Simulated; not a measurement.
# MgO (Periclase): convergence and level of theory in optics

Aim: to see which settings the spectrum of MgO (Periclase) depends on, and what each costs. The cell comes from an older database entry, whose edges can differ from later determinations, mostly by under a per cent.

Calculated with an electronic-structure code; DFT, PBE, plane-wave PAW, default files, scalar-relativistic, independent-particle optical response without local fields.

The database entry behind the starting cell differs from later determinations by our own check (about 0.1 % long), so it need not match the best structure at ambient conditions.

In doubt: masses and optical values from hybrid runs of this build are listed as unsure, which bears on optical spectra.

## 1. Starting point

It takes space group Fm-3m (No. 225, cubic). Conventional cell: a = 4.217 Å, b = 4.217 Å, c = 4.217 Å, α = 90.00°, β = 90.00°, γ = 90.00°. Nearest to Mg lie 6 O at 2.11 Å. O has 6 Mg at 2.11 Å nearest. Farther neighbours and most contacts between anions are not listed.

Coordinates:

```cif
data_structure
_symmetry_space_group_name_H-M 'P 1'
_symmetry_Int_Tables_number 1
_cell_length_a 2.9819
_cell_length_b 2.9819
_cell_length_c 2.9819
_cell_angle_alpha 60.000
_cell_angle_beta 60.000
_cell_angle_gamma 60.000
_cell_volume 18.75
loop_
_atom_site_label
_atom_site_type_symbol
_atom_site_fract_x
_atom_site_fract_y
_atom_site_fract_z
_atom_site_occupancy
Mg1 Mg 0.00000 0.00000 0.00000 1
O2 O 0.50000 0.50000 0.50000 1
```

## 2. Spectrum

The spectrum is a sum over vertical transitions between filled and empty bands at the fixed density, so many empty bands are needed.

Contents of input.yaml:

```yaml
crystal:
  lattice:
    - [0.0, 2.1085, 2.1085]
    - [2.1085, 0.0, 2.1085]
    - [2.1085, 2.1085, 0.0]
  atoms:
    - { symbol: Mg, position: [0.0, 0.0, 0.0] }
    - { symbol: O, position: [0.5, 0.5, 0.5] }
kpoints:
  mp_grid: { grid: [9, 9, 9] }
scf:
  occupations: { method: fixed }
hamiltonian:
  xc: pbe
  pseudopotentials: { kind: paw }
output:
  optics:
    e_range: [0, 20]
    de: 0.05
    sigma: 0.15
    nscf_kmesh: { grid: [10, 10, 10] }
    bands: { spectra_wanted_up_to: 20 }
```

Launch:

```bash
$ dft run input.yaml --threads 4 --pin off --max-ram 8192MiB --backend cpu --events-out ev --progress --plain --runs-dir out
```

Numbers of over 12 decimals in the logs are rounded to 6 here.

Output:

```text
[...]
Crystal: 2 atoms, lattice volume = 18.748 Å³
Basis set: ecut = 420 eV, 339 PW (Γ)
Bands: 12, of which v1, the nominal top of the filled ones, is band 8 counted from 1 (7 counted from 0)
[...]
Space group: Fm-3m (ITA 225), of the structure as read, at distance tolerance 2.7e-5 Å
k-points: 35 of 729
[...]
preconditioner: auto → none  [insulator: Δε(μ)=4.708 eV  Ē_g=18.502 eV  n_scr=8 (ndim 8)  ℏωp=24.3 eV  f_vac=0.000  ε∞_Penn≈2.7]
[...]
SCF 1 converged in 7 iterations: F = -2494.132838 eV  dr2 = 1.79e-12
[...]
SCF converged after 7 iterations
Free energy (F): -2494.132838 eV
[...]
Fermi energy:    8.091387 eV
[...]
(head of the table of spectra)
# eps_inf(xx yy zz) = 3.262675 3.262675 3.262675
# eps_inf_bands = all
# eps_inf_summed_bands(xx yy zz) = 3.198837 3.198837 3.198837
# eps_inf_completed(xx yy zz) = 3.262675 3.262675 3.262675
# k_sum = mesh_cells
# eps2_relative_error = 0.0006
# eps_inf_relative_error = 0.0040
# f_sum_n_eff(xx yy zz) = 7.372905 7.372905 7.372905 of n_electrons = 16.000000
# f_sum_n_eff_momentum_only(xx yy zz) = 5.910268 5.910268 5.910268
# n_bands = 20
# n_bands_set_by = photon_energy
# valid_up_to_ev = 32.726472
# evaluated_top_ev = 113.200000
# all_electron_strengths = true
# band_completion = completed
# lanczos_steps = 6
# wanted_up_to_ev = 20.000000
# change_inside_cells = 0.0008 (estimated)
```

Run time: 2.6 s. Hardware: 4 threads of Intel Xeon Platinum 8488C (Sapphire Rapids), shared host; peak memory 0.54 GiB; 7.8 s of CPU time.

Numbers from this step:

```
electronic dielectric constant ε∞, mean over x, y and z (by symmetry where fewer were run) : 3.263
absorption onset, first axis (α over 10⁴ cm⁻¹, or the direct gap if that lies higher)      : 4.709 eV
main peak of Im epsilon, first axis                                                        : 11.04 eV
least direct gap on the mesh                                                               : 4.709 eV
bands summed                                                                               : 20
spectra valid up to                                                                        : 32.73 eV
program's estimate of the k-sum error in Im epsilon                                        : 0.06 %
electrons in the f-sum                                                                     : 7.373
```

The Im ε, any direction by photon energy; read off at these points:

photon energy (eV), Im ε, any direction and a bar:
```
     4.00       0.00 
     4.50       0.00 
     5.00       0.50 ###
     5.50       0.79 ####
     6.00       0.96 #####
     6.50       1.10 ######
     7.00       1.25 ######
     7.50       1.45 #######
     8.00       1.80 #########
     8.50       3.14 ################
     8.70       3.66 ###################
     9.00       3.42 #################
     9.50       3.03 ###############
    10.00       2.78 ##############
    10.50       3.22 ################
    11.00       5.90 ##############################
    11.50       4.36 ######################
    12.00       3.25 #################
    12.50       2.88 ###############
    13.00       2.87 ###############
    13.50       1.88 ##########
    14.00       2.67 ##############
    14.50       2.43 ############
    15.00       3.63 ##################
    15.20       4.02 ####################
    15.50       3.42 #################
    16.00       2.55 #############
    16.50       2.69 ##############
    17.00       2.23 ###########
    17.50       2.25 ###########
    18.00       2.83 ##############
    18.50       1.39 #######
    19.00       0.94 #####
    19.50       0.68 ###
    20.00       0.62 ###
```

The most distinct maxima of the Im ε, any direction lie at 8.70, 11.05 and 15.20 eV, the highest at 11.1 eV. 

## 3. Base functional on a coarse mesh, 9×9×9

A hybrid is affordable only on a coarse mesh and without interpolation, so the base functional is run as a yardstick in that way too.

input.yaml, the sections that differ from step 2:

```yaml
kpoints:
  mp_grid: { grid: [7, 7, 7] }
scf:
  occupations: { method: fixed }
  n_extra_bands: 12
output:
  optics:
    e_range: [0, 12]
    de: 0.05
    sigma: 0.2
    nscf_kmesh: { grid: [9, 9, 9] }
    kdotp_interpolation: "off"
    bands: scf
# crystal, hamiltonian: as in step 2
```

Output:

```text
[...]
Crystal: 2 atoms, lattice volume = 18.748 Å³
Basis set: ecut = 420 eV, 339 PW (Γ)
Bands: 20, of which v1, the nominal top of the filled ones, is band 8 counted from 1 (7 counted from 0)
[...]
k-points: 20 of 343
[...]
SCF 1 converged in 7 iterations: F = -2494.132544 eV  dr2 = 6.56e-12
[...]
SCF converged after 7 iterations
Free energy (F): -2494.132544 eV
[...]
Fermi energy:    8.091485 eV
[...]
(head of the table of spectra)
# eps_inf(xx yy zz) = 3.200354 3.200354 3.200354
# eps_inf_bands = summed_by_request
# eps_inf_summed_bands(xx yy zz) = 3.200354 3.200354 3.200354
# k_sum = mesh_points (output.optics.kdotp_interpolation: off)
# eps_inf_relative_error = 0.0110
# f_sum_n_eff(xx yy zz) = 7.378859 7.378859 7.378859 of n_electrons = 16.000000
# f_sum_n_eff_momentum_only(xx yy zz) = 5.914622 5.914622 5.914622
# n_bands = 20
# valid_up_to_ev = 32.806068
# evaluated_top_ev = 112.500000
# all_electron_strengths = true
```

The job ended after 1 s (4 threads; peak memory 0.28 GiB).

Numbers from this step:

- electronic dielectric constant ε∞, mean over x, y and z (by symmetry where fewer were run): 3.200
- spectra valid up to: 32.81 eV
- electrons in the f-sum: 7.379

The sum runs over mesh points 0.29 Å⁻¹ apart with no interpolation, so peaks are partly noise of the mesh and static values carry its error.

The runs together. Im ε against photon energy; read off at these points:

```
photon energy (eV)  base run  base functional on a coarse mesh, 9×9×9
              4.00         0                                        0
              4.50   0.00427                                    0.149
              5.00     0.505                                   0.0545
              5.50     0.787                                     1.54
              6.00     0.956                                    0.756
              6.50      1.10                                     1.12
              7.00      1.25                                     1.79
              7.50      1.45                                    0.385
              8.00      1.80                                     2.03
              8.50      3.14                                     4.37
              8.70      3.66                                     2.86
              9.00      3.42                                     2.96
              9.50      3.03                                     4.00
             10.00      2.78                                    0.976
             10.35      2.80                                     5.31
             10.50      3.22                                     4.45
             11.00      5.90                                     4.70
             11.50      4.36                                     5.22
             11.65      3.82                                     6.19
             12.00      3.25                                     3.52
             12.50      2.88                                        -
             13.00      2.87                                        -
             13.50      1.88                                        -
             14.00      2.67                                        -
             14.50      2.43                                        -
             15.00      3.63                                        -
             15.20      4.02                                        -
             15.50      3.42                                        -
             16.00      2.55                                        -
             16.50      2.69                                        -
             17.00      2.23                                        -
             17.50      2.25                                        -
             18.00      2.83                                        -
             18.50      1.39                                        -
             19.00     0.940                                        -
             19.50     0.680                                        -
             20.00     0.617                                        -
```

ε∞ goes from 3.26 to 3.20 and the least direct gap stays at 4.71 eV, in 40 % of the base run's time. The lines are 0.2 eV wide here and 0.15 eV there, which moves peaks by itself. This run lacks the estimate for the higher bands; the summed bands alone gave 3.20 in the other.

## 4. Hybrid HSE06

With a share of exact exchange the empty bands move up; the electron-hole attraction is still left out at this level.

This step: DFT, HSE06, plane-wave PAW, default files, scalar-relativistic, independent-particle optical response without local fields.

input.yaml, as its differences from that of step 3:

```diff
@@ -14,3 +14,3 @@
 hamiltonian:
-  xc: pbe
+  xc: hse06
   pseudopotentials: { kind: paw }
@@ -22,3 +22,2 @@
     nscf_kmesh: { grid: [9, 9, 9] }
-    kdotp_interpolation: "off"
     bands: scf
```

Output:

```text
[...]
Crystal: 2 atoms, lattice volume = 18.748 Å³
Basis set: ecut = 420 eV, 339 PW (Γ)
Bands: 20, of which v1, the nominal top of the filled ones, is band 8 counted from 1 (7 counted from 0)
[...]
k-points: 20 of 343
[...]
SCF 4 converged in 2 iterations: F = -2494.347702 eV  dr2 = 3.56e-12
[...]
Free energy (F): -2494.347702 eV
[...]
Fermi energy:    6.839871 eV
[...]
(head of the table of spectra)
# eps_inf(xx yy zz) = 2.751271 2.751271 2.751271
# eps_inf_bands = summed_by_request
# eps_inf_summed_bands(xx yy zz) = 2.751271 2.751271 2.751271
# k_sum = mesh_points (a hybrid's exchange is known at the k-points alone)
# f_sum_n_eff(xx yy zz) = 8.089328 8.089328 8.089328 of n_electrons = 16.000000
# f_sum_n_eff_momentum_only(xx yy zz) = 5.258833 5.258833 5.258833
# n_bands = 20
# valid_up_to_ev = 24.807066
# evaluated_top_ev = 119.350000
# all_electron_strengths = true
```

Run time: 2.8 min. Hardware: 4 threads; peak memory 0.81 GiB.

This step gave:

| Property | Result |
| --- | --- |
| electronic dielectric constant ε∞, mean over x, y and z (by symmetry where fewer were run) | 2.751 |
| least direct gap on the mesh | 6.445 eV |
| spectra valid up to | 24.81 eV |
| electrons in the f-sum | 8.089 |

The sum runs over mesh points 0.29 Å⁻¹ apart with no interpolation, so peaks are partly noise of the mesh and static values carry its error.

The Im ε has structure finer than the step of the table below, so its rows give means over 0.5 eV, whole bins alone (the curve runs from 0 to 12 eV). Peaks (eV: height): yardstick 5.55: 1.64, 7.20: 3.00, 8.50: 4.37, 9.45: 4.07, 10.35: 5.31, 11.10: 5.15, 11.65: 6.19; hybrid HSE06 7.30: 1.27, 9.05: 2.56, 10.40: 3.91, 11.45: 3.25.

The runs together. Table of Im ε by photon energy; means over each step:

```
photon energy (eV)  yardstick  hybrid HSE06
               4.0     2.1e-4             0
               4.5      0.192             0
               5.0      0.145             0
               5.5       1.13             0
               6.0      0.750        0.0192
               6.5      0.933         0.200
               7.0       1.91         0.338
               7.5      0.871         0.957
               8.0       1.74         0.491
               8.5       3.48         0.862
               9.0       3.03          1.89
               9.5       3.65         0.396
              10.0       1.98          1.88
              10.5       4.32          3.09
              11.0       4.44          2.92
              11.5       5.25          2.91
```

Against “base functional on a coarse mesh, 9×9×9”: ε∞ goes from 3.20 to 2.75 and the least direct gap goes from 4.71 to 6.45 eV, at 160 times that run's time.

## 5. Functional LDA

Another local or semilocal functional on the same cell shows how much of the result is the choice of functional.

This step: DFT, LDA, plane-wave PAW, default files, scalar-relativistic, independent-particle optical response without local fields.

Contents of input.yaml:

```yaml
crystal:
  lattice:
    - [0.0, 2.1085, 2.1085]
    - [2.1085, 0.0, 2.1085]
    - [2.1085, 2.1085, 0.0]
  atoms:
    - { symbol: Mg, position: [0.0, 0.0, 0.0] }
    - { symbol: O, position: [0.5, 0.5, 0.5] }
kpoints:
  mp_grid: { grid: [9, 9, 9] }
scf:
  occupations: { method: fixed }
hamiltonian:
  xc: lda
  pseudopotentials: { kind: paw }
output:
  optics:
    e_range: [0, 20]
    de: 0.05
    sigma: 0.15
    nscf_kmesh: { grid: [10, 10, 10] }
    bands: { spectra_wanted_up_to: 20 }
```

Output:

```text
[...]
Crystal: 2 atoms, lattice volume = 18.748 Å³
Basis set: ecut = 420 eV, 339 PW (Γ)
Bands: 12, of which v1, the nominal top of the filled ones, is band 8 counted from 1 (7 counted from 0)
[...]
k-points: 35 of 729
[...]
SCF 1 converged in 8 iterations: F = -2460.049505 eV  dr2 = 9.43e-14
[...]
SCF converged after 8 iterations
Free energy (F): -2460.049505 eV
[...]
Fermi energy:    7.717341 eV
[...]
(head of the table of spectra)
# eps_inf(xx yy zz) = 3.338806 3.338806 3.338806
# eps_inf_bands = all
# eps_inf_summed_bands(xx yy zz) = 3.274840 3.274840 3.274840
# eps_inf_completed(xx yy zz) = 3.338806 3.338806 3.338806
# k_sum = mesh_cells
# eps2_relative_error = 0.0006
# eps_inf_relative_error = 0.0040
# f_sum_n_eff(xx yy zz) = 7.401704 7.401704 7.401704 of n_electrons = 16.000000
# f_sum_n_eff_momentum_only(xx yy zz) = 5.945010 5.945010 5.945010
# n_bands = 20
# n_bands_set_by = photon_energy
# valid_up_to_ev = 32.238225
# evaluated_top_ev = 112.050000
# all_electron_strengths = true
# band_completion = completed
# lanczos_steps = 6
# wanted_up_to_ev = 20.000000
# change_inside_cells = 0.0008 (estimated)
```

Elapsed: 2.4 s, on 4 threads; peak memory 0.55 GiB; 7.8 s of CPU time.

Numbers from this step:

| Quantity | Value |
| --- | --- |
| electronic dielectric constant ε∞, mean over x, y and z (by symmetry where fewer were run) | 3.339 |
| absorption onset, first axis (α over 10⁴ cm⁻¹, or the direct gap if that lies higher) | 4.623 eV |
| main peak of Im epsilon, first axis | 10.86 eV |
| least direct gap on the mesh | 4.623 eV |
| spectra valid up to | 32.24 eV |
| electrons in the f-sum | 7.402 |

The runs together. Im ε against photon energy; read off at these points:

```
photon energy (eV)  base run  functional LDA
              4.00         0               0
              4.50   0.00427          0.0259
              5.00     0.505           0.586
              5.50     0.787           0.840
              6.00     0.956            1.01
              6.50      1.10            1.15
              7.00      1.25            1.32
              7.50      1.45            1.55
              8.00      1.80            2.04
              8.50      3.14            3.75
              8.70      3.66            3.67
              9.00      3.42            3.39
              9.50      3.03            3.03
             10.00      2.78            2.85
             10.50      3.22            4.57
             10.85      5.43            6.19
             11.00      5.90            6.08
             11.50      4.36            3.81
             12.00      3.25            3.16
             12.50      2.88            2.88
             13.00      2.87            2.42
             13.50      1.88            2.40
             14.00      2.67            2.72
             14.50      2.43            2.83
             15.00      3.63            4.27
             15.20      4.02            3.81
             15.50      3.42            2.87
             16.00      2.55            2.70
             16.50      2.69            2.54
             17.00      2.23            2.30
             17.50      2.25            2.71
             18.00      2.83            1.77
             18.50      1.39            1.04
             19.00     0.940           0.753
             19.50     0.680           0.637
             20.00     0.617           0.615
```

ε∞ goes from 3.26 to 3.34, the least direct gap goes from 4.71 to 4.62 eV, the onset goes from 4.71 to 4.62 eV and the main peak goes from 11.0 to 10.9 eV, at about the same cost.

[end of part 1 of 2]

[Logs are printed without paths, hosts, clocks, repeated set-up lines and the standing remarks that a program may print on its own settings, such as how far it seeks lower states.]

[Hosts, paths, dates, database ids (printed as entryN), source tags and the programs' standing remarks are cut or masked in the printed files.]
